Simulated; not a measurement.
# Optical spectrum of TiO2 (Anatase), level by level, part 2 of 2

Aim: to see which settings the spectrum of TiO2 (Anatase) depends on, and what each costs.

unnamed code; DFT, PBE, plane-wave PAW, default files, scalar-relativistic, independent-particle optical response without local fields.

So far, electronic dielectric constant ε∞, mean over x, y and z (by symmetry where fewer were run): step 2 (spectrum, PBE, no local fields) 6.80; step 6 (static response with local fields, r2SCAN) 6.02.

## Step 7: Hybrid HSE06

A hybrid functional mixes in exact exchange, which opens the gap towards quasiparticle values at a higher cost.

This step: DFT, HSE06, plane-wave PAW, default files, scalar-relativistic, independent-particle optical response without local fields (unnamed code).

Input file input.yaml:

```yaml
crystal:
  lattice:
    - [-1.8921, 1.8921, 4.7573]
    - [1.8921, -1.8921, 4.7573]
    - [1.8921, 1.8921, -4.7573]
  atoms:
    - { symbol: Ti, position: [0.75, 0.25, 0.5] }
    - { symbol: Ti, position: [0.0, 0.0, 0.0] }
    - { symbol: O, position: [0.7919, 0.7919, 0.0] }
    - { symbol: O, position: [0.5419, 0.0419, 0.5] }
    - { symbol: O, position: [0.9581, 0.4581, 0.5] }
    - { symbol: O, position: [0.2081, 0.2081, 0.0] }
kpoints:
  mp_grid: { grid: [6, 6, 6] }
scf:
  occupations: { method: fixed }
  n_extra_bands: 20
hamiltonian:
  xc: hse06
  pseudopotentials: { kind: paw }
output:
  optics:
    e_range: [0, 15]
    de: 0.05
    sigma: 0.2
    nscf_kmesh: { grid: [8, 8, 8] }
    bands: scf
```

Command:

```console
> dft run input.yaml --threads 4 --pin off --max-ram 8192MiB --backend cpu --events-out ev --progress --plain --runs-dir out
```

Numbers of over 12 decimals in the logs are rounded to 6 here.

The program printed:

```text
basis.fft_grid_basis auto: the FFT boxes are laid along the combinations [[1, 0, 1], [0, 1, 1], [0, 0, 1]] of the cell's own vectors, 3.784, 3.784 and 5.458 Å long. The dense box has 27×27×40 points. Along the cell's own vectors, as sized, it would have 40×40×40, 2.19 times as many. Of the 16 symmetry operations that the crystal satisfies within crystal.symmetry.tolerance (time reversal apart; of a slab, those that k [...]
scf.n_extra_bands = 20 over 24 filled bands (N_el = 48.0): the run solves 44 bands
Engine: dft, aarch64-unknown-linux-gnu
Pseudopotentials: kind: paw
Pseudopotential: Ti, paw, valence charge 12, recommended cutoff 420 eV (normal), Ti.paw
Pseudopotential: O, paw, valence charge 6, recommended cutoff 420 eV (normal), O.paw
Functional definition: HSE06
  parameter a = 0.25
  parameter omega = 0.11/bohr
  exchange = pbe_x - a*pbe_x_sr(omega) + a*exact_x_sr(omega)
  correlation = pbe_c
davidson cushion auto → on  (no smearing: the cushion is to keep the highest requested band from converging to the state above it; pin scf.eigensolver.cushion to override)
Crystal: 6 atoms, lattice volume = 68.125 Å³
Basis set: ecut = 420 eV, 1315 PW (Γ), FFT grids on a1+a3, a2+a3, a3
Bands: 44, of which v1, the nominal top of the filled ones, is band 24 counted from 1 (23 counted from 0)
Symmetry: 16 space group operations
Space group: I41/amd (ITA 141), of the structure as read, at distance tolerance 4.1e-5 Å
k-points: 30 of 216
Non-local potential: Ti, projectors of the file, l = 0: 3, l = 1: 2, l = 2: 3, l = 3: 1
Non-local potential: O, projectors of the file, l = 0: 2, l = 1: 2, l = 2: 1
PAW form: soft (Blöchl's): semilocal exchange-correlation on the pseudo side does not see the compensation charge
PAW frozen core: Ti, regenerated for the run's functional, and the local potential with it (the file was generated under x = pbe(κ = 0.804, μ = 0.219515), c = pbe(β = 0.066725))
PAW frozen core: O, regenerated for the run's functional, and the local potential with it (the file was generated under x = pbe(κ = 0.804, μ = 0.219515), c = pbe(β = 0.066725))
PAW one-centre angular grid: Ti, 590 points (default); XC on 64 Gauss nodes
PAW one-centre angular grid: O, 110 points (default); XC on 96 Gauss nodes
Initial density: superposition of atomic densities (neutral atoms: chi_scale 0, normalization atom), corrected by the library's trained network
Initial wavefunctions: pseudopotential atomic-orbital guess
Functional: x = pbe(κ = 0.804, μ = 0.219515), c = pbe(β = 0.066725), warm-up for x = pbe(κ = 0.804, μ = 0.219515) + 0.25 (exact − pbe) at short range (hse, ω = 0.207870 Å⁻¹), c = pbe(β = 0.066725); HSE06 as pw.x's `hse` composes it (authors' and Libxc's form: `xc: wpbeh`)
SCF iter   1: F=—  HF=-7277.479374 eV  |F-HF|=—  |Δ(HF+E_count)|=         —  Δρ=3.53e-3  dr2=3.62e-3  ethr=1.77e-3  ⟨swp⟩=8.5  Hψ=6349  notcnv=0
[...]
SCF iter   5: F=—  HF=-7276.007348 eV  |F-HF|=—  |Δ(HF+E_count)|=   1.88e-3  Δρ=8.58e-4  dr2=2.05e-4  ethr=2.13e-6  ⟨swp⟩=4.0  Hψ=3759  notcnv=0
SCF iter   6: F=-7276.007741 eV  HF=-7276.007765 eV  |F-HF|=2.38e-5  |Δ(HF+E_count)|=   4.16e-4  Δρ=3.33e-4  dr2=3.42e-5  ethr=3.15e-7  ⟨swp⟩=3.0  Hψ=3295  notcnv=0
SCF 2 stopped early in 6 iterations: F = -7276.007741 eV  dr2 = 3.42e-5
  greatest PAW one-centre occupation: 1.000 electrons in one spin orbital (limit 2), on the Ti atom at site 1 (counted from 0), in its partial waves of l = 0
hybrid outer 1: dexx = +4.277e-2 eV, tail = 1.87e-4 eV
Exchange kernel: α = 0.2500, screened, ω = 0.2079 Å⁻¹, Wigner–Seitz truncation, v(0) = 1046.7034 eV·Å³, q-mesh 6×6×6, nearest image of the exchange supercell L = 22.71 Å, pair-density grid 24×24×32, without the augmentation charges, whose exchange is taken in its separable form by FFT convolution over the k-point mesh (the finest that the files' search goes to), smooth part of the exact exchange by density-matrix convolution
Frozen-core exchange: fock
[...]
preconditioner: auto → none  [insulator: Δε(μ)=3.665 eV  Ē_g=18.444 eV  n_scr=14 (ndim 8)  ℏωp=25.4 eV  f_vac=0.104]
SCF iter   2: F=—  HF=-7276.006380 eV  |F-HF|=—  |Δ(HF+E_count)|=   3.33e-6  Δρ=5.56e-5  dr2=6.83e-7  ethr=4.02e-9  ⟨swp⟩=4.0  Hψ=4400  notcnv=0
SCF iter   3: F=—  HF=-7276.006380 eV  |F-HF|=—  |Δ(HF+E_count)|=   7.78e-8  Δρ=2.48e-5  dr2=9.97e-8  ethr=1.17e-9  ⟨swp⟩=2.0  Hψ=2910  notcnv=0
iter 4 solved again at ethr=8.86e-12 eV; its pass at ethr=2.01e-10 eV (dr2=4.25e-9 eV) is discarded
SCF iter   4: F=—  HF=-7276.006380 eV  |F-HF|=—  |Δ(HF+E_count)|=   4.93e-8  Δρ=3.60e-6  dr2=4.72e-9  ethr=8.86e-12  ⟨swp⟩=3.0  Hψ=6734  notcnv=0
SCF iter   5: F=-7276.006380 eV  HF=-7276.006380 eV  |F-HF|=7.99e-10  |Δ(HF+E_count)|=   1.48e-9  Δρ=1.06e-6  dr2=1.49e-9  ethr=8.53e-12  ⟨swp⟩=3.0  Hψ=3779  notcnv=0
SCF 3 stopped early in 5 iterations: F = -7276.006380 eV  dr2 = 1.49e-9
hybrid outer 2: dexx = +2.920e-6 eV, tail = 4.60e-8 eV, Δε = 7.07e-3 eV (about 1.30e-4 eV left of the loop's levels)
Exchange kernel: α = 0.2500, screened, ω = 0.2079 Å⁻¹, Wigner–Seitz truncation, v(0) = 1046.7034 eV·Å³, q-mesh 6×6×6, nearest image of the exchange supercell L = 22.71 Å, pair-density grid 24×24×32, without the augmentation charges, whose exchange is taken in its separable form by FFT convolution over the k-point mesh (the finest that the files' search goes to), smooth part of the exact exchange by density-matrix convolution
Frozen-core exchange: fock
SCF iter   1: F=—  HF=-7276.006379 eV  |F-HF|=—  |Δ(HF+E_count)|=         —  Δρ=2.75e-6  dr2=6.27e-9  ethr=4.79e-10  ⟨swp⟩=3.1  Hψ=2975  notcnv=0
iter 2 solved again at ethr=1.00e-12 eV; its pass at ethr=1.21e-11 eV (dr2=5.37e-11 eV) is discarded
SCF iter   2: F=—  HF=-7276.006379 eV  |F-HF|=—  |Δ(HF+E_count)|=   1.22e-9  Δρ=5.98e-7  dr2=1.90e-10  ethr=1.18e-12 (applied; sched 1.00e-12)  ⟨swp⟩=2.0  Hψ=6321  notcnv=0
SCF iter   3: F=—  HF=-7276.006379 eV  |F-HF|=—  |Δ(HF+E_count)|=   1.11e-9  Δρ=2.05e-7  dr2=2.62e-11  ethr=1.52e-12 (applied; sched 1.00e-12)  ⟨swp⟩=3.4  Hψ=3482  notcnv=0
SCF iter   4: F=-7276.006379 eV  HF=-7276.006379 eV  |F-HF|=1.82e-12  |Δ(HF+E_count)|=  4.55e-12  Δρ=3.50e-8  dr2=2.24e-12  ethr=1.17e-12 (applied; sched 1.00e-12)  ⟨swp⟩=2.0  Hψ=2910  notcnv=0
SCF 4 converged in 4 iterations: F = -7276.006379 eV  dr2 = 2.24e-12
hybrid outer 3: dexx = +1.305e-9 eV, tail = 1.65e-11 eV, Δε = 1.07e-4 eV (about 2.51e-6 eV left of the loop's levels)
NSCF: frozen V_eff on 59 k-points
```

Run time: 31 min. Hardware: 4 threads of Arm Neoverse V1, shared host; peak memory 3 GiB.

The run was cut off at the time limit after its SCF cycle had converged; no result of it is taken.

## Step 8: The ladder

Missteps, static runs and runs along another axis are left out of this table.

Times are for 4 threads of Arm Neoverse V1, shared host. Results by setting:

| no. | run | electronic dielectric constant ε∞, mean over x, y and z (by symmetry where fewer were run) | main peak of Im epsilon, first axis (eV) | absorption onset, first axis (α over 10⁴ cm⁻¹, or the direct gap if that lies higher) (eV) | time | memory (GiB) |
| --- | --- | --- | --- | --- | --- | --- |
| 1 | spectrum | 6.804 | 3.765 | 2.464 | 38 s | 1.9 |
| 2 | functional r2SCAN | 6.057 | 4.583 | 2.859 | 75 s | 2.2 |
| 3 | functional LDA | 7.025 | 4.128 | 2.366 | 38 s | 1.9 |
| 4 | functional PBEsol | 6.905 | 3.756 | 2.421 | 39 s | 1.9 |

## Step 9: Results

* electronic dielectric constant ε∞, mean over x, y and z (by symmetry where fewer were run) (independent particles): 6.80
* absorption onset, first axis (α over 10⁴ cm⁻¹, or the direct gap if that lies higher): 2.46 eV
* main peak of Im epsilon, first axis: 3.76 eV
* photocurrent from vertical transitions in a film 500 nm thick on a perfect mirror (two passes), AM1.5G, no front reflection, all carriers collected: 6.63 mA/cm²
* electronic dielectric constant ε∞, mean over x, y and z (by symmetry where fewer were run) (static response with local fields, r2SCAN): 6.02

**Reading.** ε∞ moves most in “functional r2SCAN” (-11 %), “functional LDA” (+3 %) and “functional PBEsol” (+1 %). Lines 0.1 eV wide carry a tail of absorption under the direct gap, past the threshold already at 2.41 eV. Across the runs of step 8 the electronic dielectric constant ε∞, mean over x, y and z (by symmetry where fewer were run) runs from 6.06 (functional r2SCAN) to 7.03 (functional LDA), while the wall time spans a factor of 2.0. In the base spectrum excitons and phonon-assisted transitions are missing, and so are local fields; PBE gaps are as a rule too small, which pulls the onset down and ε∞ up. In the base run ε includes the program's bounded estimate of what the bands above those summed add. Besides steps told in other documents, this task had 1 step that ran out of time; those not told in a step above aren't shown.

[Logs are printed without paths, hosts, clocks, repeated set-up lines and the standing remarks that a program may print on its own settings, such as how far it seeks lower states.]

[Hosts, paths, dates, database ids (printed as entryN), source tags and the programs' standing remarks are cut or masked in the printed files.]
